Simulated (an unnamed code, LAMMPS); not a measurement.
## Amorphous Cd12Hg24S36 (72 atoms): cost and accuracy of settings

One fixed geometry of amorphous Cd12Hg24S36 (72 atoms) is solved on a ladder of settings. A setting counts as converged where the r.m.s. difference of forces stays under 1 % of the r.m.s. force.

Program: the unnamed code. Level of theory: Kohn-Sham DFT, PBE, PAW (set soft_2, large core), plane waves. Results are calculated unless marked as measured.

Report form: the programs' logs are mostly left out.

## (1) The starting structure

The cell holds 72 atoms: 12 Cd, 24 Hg and 36 S. Cell: a = 12.348 Å, b = 12.348 Å, c = 12.348 Å, α = 90.0°, β = 90.0°, γ = 90.0°. 72 atoms (12 Cd, 24 Hg, 36 S) placed at random at 6.45 g/cm³, melted at 2500 K for 10 ps at fixed volume with the Stillinger-Weber II-VI potential (Zhou et al., Phys. Rev. B 88, 085309 (2013)). Quenched from 2500 K to 100 K at 300 K/ps and fixed volume, held 5 ps, then minimised at fixed cell.

What the set-up can't give: The quench rate of 300 K/ps is many orders above laboratory rates, so the cell is likely richer in defects and strain than a real sample. The network of bonds at the start is that of the classical potential that made the cell, and needn't be the one that DFT or experiment would give. Only the Γ point is sampled, in a cell whose shortest periodic width is 12 Å. Spin–orbit coupling is left out, which matters for the levels of the heavy elements.

## (2) Making the structure

A classical potential makes the cell.

This step: classical MD, Stillinger-Weber II-VI potential (Zhou et al., Phys. Rev. B 88, 085309 (2013)) (LAMMPS 22 Jul 2025 - Update 4).

File in.lmp:

```
# melt-quench of Cd12Hg24S36
units metal
atom_style atomic
boundary p p p
region box block 0 12.3485 0 12.3485 0 12.3485
create_box 3 box
mass 1 112.4140   # Cd
mass 2 200.5920   # Hg
mass 3 32.0600   # S
create_atoms 1 random 12 76850 NULL overlap 2.14 maxtry 2000
create_atoms 2 random 24 76857 NULL overlap 2.14 maxtry 2000
create_atoms 3 random 36 76864 NULL overlap 2.14 maxtry 2000
pair_style sw
pair_coeff * * CdTeZnSeHgS0.sw Cd Hg S
neigh_modify delay 0 every 1 check yes
thermo_style custom step time temp pe press density
thermo_modify norm yes
timestep 0.001
thermo 100
min_style cg
minimize 1e-4 1e-4 200 2000
reset_timestep 0
velocity all create 2500 76851 mom yes dist gaussian
fix lim all nve/limit 0.05
fix lan all langevin 2500 2500 0.1 76852 zero yes
thermo 500
run 1000 post no
unfix lim
unfix lan
thermo 1666
fix md all nvt temp 2500 2500 0.1
run 10000 post no
unfix md
thermo 800
fix md all nvt temp 2500 100 0.1
run 8000 post no
unfix md
thermo 2500
fix md all nvt temp 100 100 0.1
run 5000 post no
unfix md
thermo 100
min_style cg
minimize 0 1e-3 2000 20000
write_dump all custom glass.dump id type xs ys zs modify sort id
```

Launch:

```
lmp -in in.lmp -log none -nocite
```

## (3) Plane-wave single point

The first run fixes the reference, at a cutoff of 420 eV.

File input.yaml:

```yaml
crystal:
  lattice:
    - [12.3485, 0.0, 0.0]
    - [0.0, 12.3485, 0.0]
    - [0.0, 0.0, 12.3485]
  atoms:
    - { symbol: Cd, position: [0.31916, 0.73567, 0.14604] }
    - { symbol: Cd, position: [0.22652, 0.18674, 0.00933] }
    - { symbol: Cd, position: [0.77753, 0.39932, 0.16362] }
    - { symbol: Cd, position: [0.64148, 0.60578, 0.70552] }
    - { symbol: Cd, position: [0.14983, 0.88759, 0.86432] }
    - { symbol: Cd, position: [0.07185, 0.6889, 0.35009] }
    - { symbol: Cd, position: [0.5207, 0.13782, 0.43587] }
    - { symbol: Cd, position: [0.43153, 0.76342, 0.44655] }
[... 60 atom lines left out ...]
    - { symbol: S, position: [0.33981, 0.87213, 0.59733] }
    - { symbol: S, position: [0.93539, 0.50015, 0.07154] }
    - { symbol: S, position: [0.26229, 0.33238, 0.54602] }
    - { symbol: S, position: [0.07199, 0.33463, 0.2587] }
kpoints:
  mp_grid: { grid: [1, 1, 1] }
hamiltonian:
  xc: pbe
  pseudopotentials: { kind: paw, core: large }
scf:
  occupations: { method: gaussian, width: 0.05 }
output:
  forces: true
  stress: true
  populations: true
  dos:
    method: { smearing: { sigma: 0.1 } }
    de: 0.1
    projected: { site_lists: { Cd: [Cd], Hg: [Hg], S: [S] } }
  eigenvalues: true
  write_density: true
  write_potential: true
  volumetric_format: npy
```

Launch:

```
dft run input.yaml --threads 4 --pin off --max-ram 8192MiB --backend cpu --events-out ev --progress --plain --runs-dir out
```

Elapsed: 46 s, on 4 threads of Arm Neoverse V2, shared host; peak memory 2.6 GiB.

The program notes that potentials were chosen by core size.

The run gave:

* free energy: -395730.2939 eV
* free energy per atom: -5496.2541 eV/atom
* SCF cycles: 16
* pressure: -0.5663 GPa
* r.m.s. force component: 0.3758 eV/Å
* longest force: 1.307 eV/Å
* Fermi energy: 6.602 eV
* levels partly filled by over 2 per cent: 3
* spilling of the projection: 0.009547

The r.m.s. force component of 0.38 eV/Å and the pressure of -0.57 GPa set the scale for the differences below.

## (4) Small-core PAW

Another set of potentials is tried, to see how much of the result hangs on them. The valence count goes from 744 to 936 electrons, so the frozen core changes too.

This step: Kohn-Sham DFT, PBE, PAW (set soft_2), plane waves (unnamed code).

input.yaml, the sections that differ from step 3:

```yaml
hamiltonian:
  xc: pbe
  pseudopotentials: { kind: paw }
output:
  forces: true
  stress: true
  populations: intrinsic
  dos:
    method: { smearing: { sigma: 0.15 } }
    de: 0.1
    projected: { site_lists: { Cd: [Cd], Hg: [Hg], S: [S] } }
  eigenvalues: true
# crystal, kpoints, scf: as in step 3
```

It took 44 s on 4 threads; peak memory 3 GiB.

Forces differ from the reference by 0.67 meV/Å r.m.s., 0.18 % of their size.

## (5) Support functions low

The cell is solved in localised support functions.

This step: Kohn-Sham DFT, PBE, PAW (set soft_2, large core), localised support functions (low) (unnamed code).

input.yaml, the sections that differ from step 4:

```yaml
hamiltonian:
  xc: pbe
  pseudopotentials: { kind: paw, core: large }
scf:
  occupations: { method: gaussian, width: 0.05 }
  eigensolver: { kind: { support_functions: { accuracy: low } } }
  max_iter: 150
output:
  forces: true
  stress: true
  populations: true
  dos:
    method: { smearing: { sigma: 0.15 } }
    de: 0.1
    projected: { site_lists: { Cd: [Cd], Hg: [Hg], S: [S] } }
  eigenvalues: true
# crystal, kpoints: as in step 4
```

Run time: 2.6 min. Hardware: 4 threads; peak memory 3.4 GiB; 10 min of CPU time.

The program notes that the band table was not solved further than the SCF left it and it switched symmetry off.

Keys that differ from the reference: support_functions.accuracy = "low" and scf.max_iter = 150.

Forces differ from the reference by 1.0 meV/Å r.m.s., 0.27 % of their size, well within a tolerance of 1 %; the energy by -1.3 meV/atom. It took 2.6 min and 13 cycles; the reference's time can't be set against it, since the two runs asked for unlike analyses.

## (6) Cutoff 600 eV

The basis is enlarged, to see how much basis error the reference still holds. It goes from 420 to 600 eV.

This step: Kohn-Sham DFT, PBE, PAW (set soft_2, large core), plane waves (unnamed code).

input.yaml, as its differences from that of step 5:

```diff
@@ -14,4 +14,2 @@
   occupations: { method: gaussian, width: 0.05 }
-  eigensolver: { kind: { support_functions: { accuracy: low } } }
-  max_iter: 150
 output:
@@ -25 +23,3 @@
   eigenvalues: true
+basis:
+  ecutwfc: "600 eV"
```

Run time: 63 s. Hardware: 4 threads; peak memory 4 GiB; 4.1 min of CPU time.

Forces differ from the reference by 0.24 meV/Å r.m.s., 0.063 % of their size, well within a tolerance of 1 %; the energy by -1.1 meV/atom.

## (7) Functional r2SCAN (small core, 500 eV)

The meta-GGA r2SCAN uses the kinetic energy density as well as the density and its gradient. Besides, the potentials change from large to small cores and the cutoff goes from 420 to 500 eV.

This step: Kohn-Sham DFT, r2SCAN, PAW (set soft_2), plane waves (unnamed code).

input.yaml, the sections that differ from step 6:

```yaml
hamiltonian:
  xc: r2scan
output:
  forces: true
  stress: true
  populations: intrinsic
  dos:
    method: { smearing: { sigma: 0.1 } }
    de: 0.1
    projected: { site_lists: { Cd: [Cd], Hg: [Hg], S: [S] } }
  eigenvalues: true
# crystal, kpoints, scf: as in step 6
# basis: removed
```

Run time: 98 s. Hardware: 4 threads; peak memory 5.9 GiB.

Keys that differ from the reference: hamiltonian.pseudopotentials.core removed, hamiltonian.pseudopotentials.kind removed and hamiltonian.xc = "r2scan".

Forces differ from the reference by 80 meV/Å r.m.s., 21 % of their size; the pressure by -1.5 GPa. It took 98 s and 13 cycles; the reference's time can't be set against it, since the two runs asked for unlike analyses.

## (8) Cutoff 300 eV

A lower cutoff means fewer plane waves; the question is what that does to the forces. It goes from 420 to 300 eV.

This step: Kohn-Sham DFT, PBE, PAW (set soft_2, large core), plane waves (unnamed code).

input.yaml, as its differences from that of step 7:

```diff
@@ -10,3 +10,4 @@
 hamiltonian:
-  xc: r2scan
+  xc: pbe
+  pseudopotentials: { kind: paw, core: large }
 scf:
@@ -16,3 +17,3 @@
   stress: true
-  populations: intrinsic
+  populations: true
   dos:
@@ -22 +23,3 @@
   eigenvalues: true
+basis:
+  ecutwfc: "300 eV"
```

Elapsed: 26 s, on 4 threads; peak memory 1.7 GiB.

The program notes that the cutoff lies under the one recommended for these potentials.

Forces differ from the reference by 3.9 meV/Å r.m.s., 1.0 % of their size, over a tolerance of 1 %; the energy by +46 meV/atom and the pressure by +0.033 GPa. The setting is coarser than the default on purpose.

## (9) Functional BLYP

BLYP pairs Becke exchange with LYP correlation, a common choice for molecules and liquids; it tends to underbind solids.

This step: Kohn-Sham DFT, BLYP, PAW (set soft_2, large core), plane waves (unnamed code).

input.yaml, as its differences from that of step 8:

```diff
@@ -10,3 +10,3 @@
 hamiltonian:
-  xc: pbe
+  xc: blyp
   pseudopotentials: { kind: paw, core: large }
@@ -23,3 +23 @@
   eigenvalues: true
-basis:
-  ecutwfc: "300 eV"
```

Wall time 70 s (4 threads); peak memory 2.6 GiB.

Forces differ from the reference by 79 meV/Å r.m.s., 21 % of their size; the pressure by +3.6 GPa. It took 70 s and 17 cycles; the reference's time can't be set against it, since the two runs asked for unlike analyses.

## (10) Dispersion D3(BJ)

Semilocal functionals miss long-range dispersion, so a term for it is added. Such a term doesn't depend on the density, so the levels stay.

This step: Kohn-Sham DFT, PBE+D3(BJ), PAW (set soft_2, large core), plane waves (unnamed code).

input.yaml, as its differences from that of step 9:

```diff
@@ -10,4 +10,5 @@
 hamiltonian:
-  xc: blyp
+  xc: pbe
   pseudopotentials: { kind: paw, core: large }
+  dispersion: d3bj
 scf:
@@ -19,3 +20,3 @@
   dos:
-    method: { smearing: { sigma: 0.1 } }
+    method: { smearing: { sigma: 0.15 } }
     de: 0.1
```

Run time: 41 s. Hardware: 4 threads; peak memory 2.7 GiB.

Forces differ from the reference by 8.6 meV/Å r.m.s., 2.3 % of their size; the pressure by -2.0 GPa.

## (11) Changed: scf.occupations.method = "cold" and scf.occupations.width = 0.2

Changed here: scf.occupations.method = "cold" and scf.occupations.width = 0.2.

This step: Kohn-Sham DFT, PBE, PAW (set soft_2, large core), plane waves (unnamed code).

input.yaml, the sections that differ from step 10:

```yaml
hamiltonian:
  xc: pbe
  pseudopotentials: { kind: paw, core: large }
scf:
  occupations: { method: cold, width: 0.2 }
output:
  forces: true
  stress: true
  populations: true
  dos:
    method: { smearing: { sigma: 0.1 } }
    de: 0.1
    projected: { site_lists: { Cd: [Cd], Hg: [Hg], S: [S] } }
  eigenvalues: true
# crystal, kpoints: as in step 10
```

Wall time 40 s (4 threads); peak memory 2.6 GiB; 2.6 min of CPU time.

Forces differ from the reference by 28 meV/Å r.m.s., 7.4 % of their size, far over a tolerance of 1 %; the energy by +0.81 meV/atom.

## (12) All settings compared

Differences are against the plane-wave reference (Kohn-Sham DFT, PBE, PAW (set soft_2, large core), plane waves), whose r.m.s. force component is 0.376 eV/Å. Energies are set beside the reference only for runs with its functional, potentials and electron count. The program adds a Pulay correction for the finite basis to its stress, so pressure follows the cutoff otherwise than in a code without one. Times are for 4 threads of Arm Neoverse V2, shared host. The reference's time includes grids, which some other runs skip.

```
                                                            run  Δ force, r.m.s. (meV/Å)  share of r.m.s. force (%)  Δ energy (meV/atom)  Δ pressure (GPa)  cycles     time  host memory (GiB)
                                                      reference                        -                          -                    -                 -      16     46 s                2.6
                                                 small-core PAW                    0.665                      0.177                    -            0.0104      12     44 s                3.0
                                          support functions low                     1.02                      0.273                -1.35            0.0094      13  2.6 min                3.4
                                                  cutoff 600 eV                    0.237                     0.0632                -1.08           -0.0024      16     63 s                4.0
                         functional r2SCAN (small core, 500 eV)                     79.7                       21.2                    -             -1.48      13     98 s                5.9
                                                  cutoff 300 eV                     3.93                       1.05                 46.1            0.0325      16     26 s                1.7
                                                functional BLYP                     79.3                       21.1                    -              3.61      17     70 s                2.6
                                              dispersion D3(BJ)                     8.62                       2.30                    -             -1.98      16     41 s                2.7
scf.occupations.method = "cold" and scf.occupations.width = 0.2                     27.7                       7.38                0.812            0.0092      16     40 s                2.6
```

## (13) What the reference run shows

With the settings judged, the reference run is read for its physics.

Length of the force by element:

```
element  coordination  atoms  mean length of the force (eV/Å)  spread  least  most
     Cd           all     12                            0.461   0.363  0.116  1.31
     Hg           all     24                            0.564   0.228  0.153  1.08
      S           all     36                            0.638   0.282  0.186  1.09
```

Löwdin charges by element (they lack the spilled electrons, 0.099 e an atom on average):

```
element  coordination  atoms  mean charge (e)  spread  least    most
     Cd           all     12             1.14   0.122  0.778    1.25
     Hg           all     24            0.861   0.150  0.603    1.09
      S           all     36           -0.756   0.126  -1.01  -0.512
```

Density of states as counts of states in windows of 1 eV (from the Fermi level), total and the larger projections:

```
from (eV)  to (eV)  total   Hg d   S p  Cd d  Hg s
      -10       -9    0.0    0.0   0.0   0.0   0.0
       -9       -8   86.5    2.2   2.3  80.8   0.4
       -8       -7   51.2   14.9   3.2  31.6   0.7
       -7       -6  213.4  195.5  10.3   2.6   2.1
       -6       -5   18.4   10.5   3.4   0.2   3.0
       -5       -4   37.0    4.7  17.3   0.5   9.6
       -4       -3   33.3    2.2  22.9   0.4   3.9
       -3       -2   49.7    2.7  41.4   0.8   1.7
       -2       -1   48.8    2.6  40.9   0.7   1.8
       -1        0   39.3    1.2  31.5   0.3   2.9
        0        1   26.2    0.5  16.4   0.1   5.7
        1        2   20.6    0.2   8.4   0.0   6.5
        2        3   16.8    0.1   4.9   0.0   3.8
        3        4   27.0    0.1   3.9   0.0   1.1
        4        5   32.5    0.1   2.1   0.0   0.5
```

Between -26 and -10 eV lie 72 more states.

The stored curve holds about 650 of the 744 electrons; the rest, give or take the few that broadening carries across the Fermi level, lie in deeper levels below its range.

The levels nearest the highest filled one (over half full), pooled over k-points and spins:

```
level less the highest filled one (eV)  occupation
                                -0.292           2
                                -0.193           2
                                -0.139           2
                                -0.135           2
                                -0.104           2
                                     0        1.56
                                0.0581       0.387
                                0.0972       0.049
                                 0.142       0.001
                                 0.163           0
                                 0.280           0
                                 0.350           0
```

Electrostatic potential energy in the ac plane at fractional y = 0.882, with atoms of Cd and Hg and S within 0.2 Å of it. With pseudopotentials it is smooth inside the atoms' cores, unlike the true potential.

Ten even steps from '0' (-34 eV) to '9' (11 eV), each cell a mean:
```
56898888888899999999997678864457886
99875457889999999999999998642235899
99742224789999999999999999642235899
99742124799999988789999999865557999
99864456899999852125899999998899999
99998889999999710001799999999999999
99999999999999720002788889999999999
99999999998878875357862136999999999
99999999984113789999830213899999999
89999999972120589999961115899999888
88999999985213799999998779999999877
89999988998878999999999999999999888
99998522479999999999999999999999999
99985000048999999999998899999999999
99985000048999999999998899999999999
99998532589999998888999999999987899
99999988899999974224799999999865789
99999998668999840000489999999987899
99999985225899850000589999999999999
88889986336899986336899999999999999
88889998878999999889998889999999999
88899999999999999999973236999999998
56899999999999999999840212899999986
24799999988889999999961114898889973
```
Columns run along a (12.3 Å; values clipped at the 3rd and 97th percentile), rows up along c (12.3 Å). Atoms in or near the plane, at fractional coordinates: Cd at (0.15, 0.86), Cd at (0.83, 0.91), Hg at (0.49, 0.75), S at (0.66, 0.63), S at (0.67, 0.05), S at (0.34, 0.60).

Valence density in the ac plane at fractional y = 0.882, with atoms of Cd and Hg and S within 0.2 Å of it. It is the smooth field of the valence electrons, not physical close to the nuclei.

Ten steps, logarithmic in the rise over the least value, from '0' (0 e/Å³) to '9' (18 e/Å³), each cell a mean:
```
33211111111110000000112332235642223
11124543111000000000000111369984211
01258986210000001100000000268984100
00258996200000012221000000135542000
00135653100000135553100000001110000
00001111000001256665210000000000000
00000000000001246664222221000000000
00000000011222223432233333100000000
00000000123443321111233233210000000
11000000134324310000234343200000122
21000000123433210000112321100001222
21000111112222110000001110000001222
10012345421110000000011110000000111
00013566641000000000112211100000000
00013566631000000001122211100111100
00002344321000011221111110001122210
00000112211000124554210000001233321
00000112332100135665310000001122211
01000123443210135665310000000011110
11111123443210113443210000000000000
12110012222100001111111221000000001
22110000111000000000123333100000012
33210000011100000001234234210000123
43310000111110000000134343211111233
```
Columns run along a (12.3 Å), rows up along c (12.3 Å). Atoms in or near the plane, at fractional coordinates: Cd at (0.15, 0.86), Cd at (0.83, 0.91), Hg at (0.49, 0.75), S at (0.66, 0.63), S at (0.67, 0.05), S at (0.34, 0.60).

Mean Löwdin charges: Cd +1.14, Hg +0.86, S -0.76 e (they miss 0.95 % of the electrons, so they add up to more than the cell's charge). Within 0.4 eV of the Fermi level the largest share is S p (81 % of the projected weight).

(Part 1 of 2 ends here.)

[Logs are printed without paths, hosts, clocks, repeated set-up lines and the standing remarks that a program may print on its own settings, such as how far it seeks lower states.]

[Hosts, paths, dates, database ids (printed as entryN), source tags and the programs' standing remarks are cut or masked in the printed files.]
